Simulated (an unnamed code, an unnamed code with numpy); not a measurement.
Records of electronic-structure calculations.

**Band extrema and thermoelectric coefficients of CeO2**

Symmetry: P4_2/mnm, No. 136, tetragonal system. Conventional cell: a = 5.076 Å, b = 5.076 Å, c = 3.604 Å, α = 90.00°, β = 90.00°, γ = 90.00°. Nearest to Ce lie 6 O at 2.25 Å. Nearest to O lie 3 Ce at 2.25 Å. Farther neighbours and most contacts between anions are not listed.

```yaml
method: DFT PBEsol, scalar-relativistic, plane waves, PAW; PAW set soft_1
program: the unnamed code and the unnamed code with numpy post-processing
settings_of_one_run: cutoff 600 eV, 6×6×6 k-mesh, fixed occupations, PAW set soft 1
cost: 5 runs, 65 s in all on 4 threads of Arm Neoverse V2, shared host (the runs of this entry)
notes: At 300 K and 1e18 cm⁻³ the holes give a Lorenz number of 2.63e-8 V²/K², against 1.86e-8 for one parabolic band: non-parabolic or further bands raise it, and so does an edge that the interpolation resolves poorly, so the value is rough. Semilocal functionals usually give gaps that are too small, and light masses that are too light along with them. Spin–orbit coupling is left out, which can shift and split bands of the heavier elements. The run has no spin, although the cell holds d or f elements that can carry moments.
gap: 2.095 eV, indirect
valence_band_maximum: Γ
conduction_band_minimum: M
hole_masses_m: 1.16, 2.11, 2.11
seebeck_coefficient_at_300_k_n_type_1e19_cm_minus3_x_y_z: -620, -620, -649 µV/K
seebeck_coefficient_at_300_k_p_type_1e19_cm_minus3_x_y_z: 447, 447, 409 µV/K
```

CeO2 has an indirect gap of 2.09 eV at this level, from Γ to M. The conduction edge is degenerate, so no single electron mass is given. A second conduction valley lies only 0.112 eV higher and fills at high doping or temperature.

[Launcher and loader lines and one remark on files are left out of these logs.]

[Logs are printed without paths, hosts, clocks, repeated set-up lines and the standing remarks that a program may print on its own settings, such as how far it seeks lower states.]

[Hosts, paths, dates, database ids (printed as entryN), source tags and the programs' standing remarks are cut or masked in the printed files.]
